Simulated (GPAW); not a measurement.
# Angle-resolved view of bilayer T-TiS2, part 2 of 2

Wanted: the bands by layer, the work function or ionisation potential, and valence spectra of bilayer T-TiS2.

GPAW 26.7.0; DFT, PBEsol, PAW datasets of GPAW, plane waves, scalar-relativistic.

So far, work function, upper face (eV): step 3 (relaxing the atoms) 5.83.

### 4. Bands by layer (continued)

The DOS has structure finer than the step of the table below, so its rows give means over 0.5 eV, whole bins alone (the curve runs from -14.9 to 2.45 eV). Peaks (eV: height): -11.95: 13.7, -3.95: 7.03, -2.75: 16.5, -1.45: 6.39, 0.65: 5.95, 1.55: 12.9.

DOS against E, zero at the Fermi level; means over each step:

| E (eV) | DOS (states/eV/cell) |
| --- | --- |
| -14.5 | 0 |
| -14.0 | 0.0221 |
| -13.5 | 0.891 |
| -13.0 | 1.54 |
| -12.5 | 3.16 |
| -12.0 | 9.98 |
| -11.5 | 0.407 |
| -11.0 | 0 |
| -10.5 | 0 |
| -10.0 | 0 |
| -9.5 | 0 |
| -9.0 | 0 |
| -8.5 | 0 |
| -8.0 | 0 |
| -7.5 | 0 |
| -7.0 | 0 |
| -6.5 | 0 |
| -6.0 | 0 |
| -5.5 | 0.352 |
| -5.0 | 2.57 |
| -4.5 | 5.14 |
| -4.0 | 6.01 |
| -3.5 | 3.56 |
| -3.0 | 8.77 |
| -2.5 | 7.25 |
| -2.0 | 4.59 |
| -1.5 | 5.59 |
| -1.0 | 2.65 |
| -0.5 | 1.39 |
| 0.0 | 1.03 |
| 0.5 | 4.75 |
| 1.0 | 3.86 |
| 1.5 | 10.3 |
| 2.0 | 4.22 |

Electrostatic potential energy averaged over the atom's compensation charge by atom:

| atom | electrostatic potential energy averaged over the atom's compensation charge (eV) |
| --- | --- |
| S1 | -187 |
| Ti2 | -81 |
| S3 | -187 |
| S4 | -187 |
| Ti5 | -81 |
| S6 | -187 |

States with weight above 0.08 nearest the zero at K of the zone, within the window kept, -5.4 to 1.5 eV (levels that the program groups as degenerate share a row):

| E (eV) | weight, total | weight, top | weight, middle |
| --- | --- | --- | --- |
| -4.38 | 2.00 | 0.41 | 1.18 |
| -4.24 | 1.00 | 0.23 | 0.53 |
| -4.18 | 2.00 | 0.84 | 0.31 |
| -4.00 | 1.00 | 0.32 | 0.36 |
| -2.83 | 1.00 | 0.32 | 0.36 |
| -2.52 | 2.00 | 0.65 | 0.69 |
| -2.51 | 1.00 | 0.24 | 0.51 |
| -2.29 | 2.00 | 0.70 | 0.59 |
| 1.07 | 1.00 | 0.43 | 0.14 |
| 1.08 | 1.00 | 0.43 | 0.14 |

States with weight above 0.08 nearest the zero at Γ of the zone, within the window kept, -5.4 to 1.5 eV (levels that the program groups as degenerate share a row):

| E (eV) | weight, total | weight, top | weight, middle |
| --- | --- | --- | --- |
| -2.85 | 2.00 | 0.71 | 0.58 |
| -2.83 | 2.00 | 0.72 | 0.56 |
| -1.87 | 1.00 | 0.34 | 0.33 |
| -0.73 | 1.00 | 0.33 | 0.34 |
| -0.05 | 2.00 | 0.55 | 0.90 |
| 0.03 | 2.00 | 0.55 | 0.89 |
| 0.42 | 2.00 | 0.87 | 0.27 |
| 0.43 | 2.00 | 0.86 | 0.28 |
| 1.02 | 1.00 | 0.36 | 0.28 |
| 1.37 | 1.00 | 0.29 | 0.43 |

States with weight above 0.08 nearest the zero at M of the zone, within the window kept, -5.4 to 1.5 eV (levels that the program groups as degenerate share a row):

| E (eV) | weight, total | weight, top | weight, middle |
| --- | --- | --- | --- |
| -2.81 | 1.00 | 0.29 | 0.42 |
| -2.72 | 1.00 | 0.33 | 0.34 |
| -2.23 | 1.00 | 0.37 | 0.26 |
| -1.60 | 1.00 | 0.31 | 0.37 |
| -1.53 | 1.00 | 0.31 | 0.38 |
| -1.38 | 1.00 | 0.29 | 0.42 |
| 0.00 | 1.00 | 0.39 | 0.23 |
| 0.15 | 1.00 | 0.32 | 0.35 |
| 1.48 | 1.00 | 0.48 | 0.04 |
| 1.48 | 1.00 | 0.48 | 0.04 |

The largest force component on a free atom is 0.018 eV/Å, so the atoms are at rest for these settings too.

### 5. Other settings: PW cutoff = 700

This step: DFT, PBEsol, PAW datasets of GPAW, plane waves, scalar-relativistic; changed: PW cutoff = 700 (GPAW 26.7.0).

Some settings are changed to see whether the read-outs move.

File run.py:

```python
import json
import numpy as np
from ase import Atoms
from ase.parallel import paropen
from gpaw import GPAW, PW, FermiDirac, Mixer, MixerDif, setup_paths

setup_paths.insert(0, '.')
atoms = Atoms(['S', 'Ti', 'S', 'S', 'Ti', 'S'],
              cell=[[3.412, 0.0, 0.0], [-1.706, 2.954879, 0.0], [0.0, 0.0, 23.5425]],
              scaled_positions=[[0.333334, 0.666668, 0.680564], [-0.0, -0.0, 0.620872], [0.666666, 0.333332, 0.5613], [0.333334, 0.666668, 0.4387], [0.0, 0.0, 0.379128], [0.666666, 0.333332, 0.319436]],
              pbc=(True, True, True))
params = dict(mode=PW(700),
              xc='PBEsol',
              kpts={'size': (12, 12, 1), 'gamma': True},
              occupations=FermiDirac(0.02),
              nbands=-8,
              maxiter=200,
              txt='gs.txt',
              mixer=Mixer(0.05, 8, 80))
atoms.calc = calc = GPAW(**params)
atoms.get_potential_energy()
ef = calc.get_fermi_level()
nk, ns = len(calc.get_ibz_k_points()), calc.get_number_of_spins()
out = dict(free=atoms.get_potential_energy(force_consistent=True), ef=ef, nel=calc.get_number_of_electrons(), cell=atoms.cell[:], frac=atoms.get_scaled_positions(wrap=False),
           eig=[[calc.get_eigenvalues(k, s) for k in range(nk)] for s in range(ns)], forces=atoms.get_forces(apply_constraint=False))
out['v'] = calc.get_electrostatic_potential().mean(axis=(0, 1))
dos = calc.dos(shift_fermi_level=False)
e = ef + np.arange(-30, 12, 0.05)
out['e'], out['dos'] = e - ef, dos.raw_dos(e, width=0.12)
with paropen('out.json', 'w') as f:
    json.dump(out, f, default=lambda a: a.tolist())
```

Launch:

```console
gpaw-setup -f PBEsol S > setup.log
gpaw-setup -f PBEsol Ti > setup.log
OMP_NUM_THREADS=1 mpirun -n 4 gpaw python run.py > run.log
```

The job ended after 84 s (4 MPI ranks of Intel Xeon Platinum 8488C (Sapphire Rapids), shared host).

Numbers from this step:

```yaml
free_energy: -39.82 eV
fermi_energy: -0.2088 eV
work_function_upper_face: 5.826 eV
work_function_lower_face: 5.826 eV
dos_at_the_fermi_level: 0.918 states/eV/cell
```

The DOS has structure finer than the step of the table below, so its rows give means over 0.5 eV, whole bins alone (the curve runs from -14.9 to 2.45 eV). Peaks (eV: height): -11.95: 13.7, -3.95: 7.04, -2.75: 16.6, -1.45: 6.39, 0.65: 5.96, 1.55: 12.9.

Table of DOS by E, zero at the Fermi level; means over each step:

| E (eV) | DOS (states/eV/cell) |
| --- | --- |
| -14.5 | 0 |
| -14.0 | 0.0234 |
| -13.5 | 0.899 |
| -13.0 | 1.55 |
| -12.5 | 3.21 |
| -12.0 | 9.95 |
| -11.5 | 0.369 |
| -11.0 | 0 |
| -10.5 | 0 |
| -10.0 | 0 |
| -9.5 | 0 |
| -9.0 | 0 |
| -8.5 | 0 |
| -8.0 | 0 |
| -7.5 | 0 |
| -7.0 | 0 |
| -6.5 | 0 |
| -6.0 | 0 |
| -5.5 | 0.346 |
| -5.0 | 2.56 |
| -4.5 | 5.14 |
| -4.0 | 6.02 |
| -3.5 | 3.57 |
| -3.0 | 8.75 |
| -2.5 | 7.27 |
| -2.0 | 4.58 |
| -1.5 | 5.59 |
| -1.0 | 2.66 |
| -0.5 | 1.39 |
| 0.0 | 1.03 |
| 0.5 | 4.76 |
| 1.0 | 3.85 |
| 1.5 | 10.3 |
| 2.0 | 4.17 |

The two runs compared:

| quantity | this run | base run | difference |
| --- | --- | --- | --- |
| work function, upper face (eV) | 5.8256 | 5.8265 | -9.0e-4 |
| work function, lower face (eV) | 5.8256 | 5.8265 | -9.0e-4 |
| DOS at the Fermi level (states/eV/cell) | 0.918 | 0.915 | 0.00300 |

The work function move by 0.00 eV at most against the base run, so this change doesn't matter for them.

### 6. Outcome

```yaml
work_function: 5.83 eV
```

What this shows: The Fermi level of bilayer T-TiS2 lies 5.83 eV below the vacuum. The run has no spin polarisation and ends without a clear gap; magnetic or distorted states weren't searched for. The k-mesh is coarse for a metal, so the DOS at the Fermi level and fine peaks carry mesh artefacts. The in-plane lattice is the parent's, not this functional's own. Small or evenly spaced maxima in the DOS and spectra can be ripples of the k-mesh.

[Logs are printed without paths, hosts, clocks, repeated set-up lines and the standing remarks that a program may print on its own settings, such as how far it seeks lower states.]

[Hosts, paths, dates, database ids (printed as entryN), source tags and the programs' standing remarks are cut or masked in the printed files.]

[Maps of the electrostatic potential energy from the unnamed code leave out the sawtooth potential of an applied field or a dipole correction, so their vacuum need not be flat; work functions include it.]
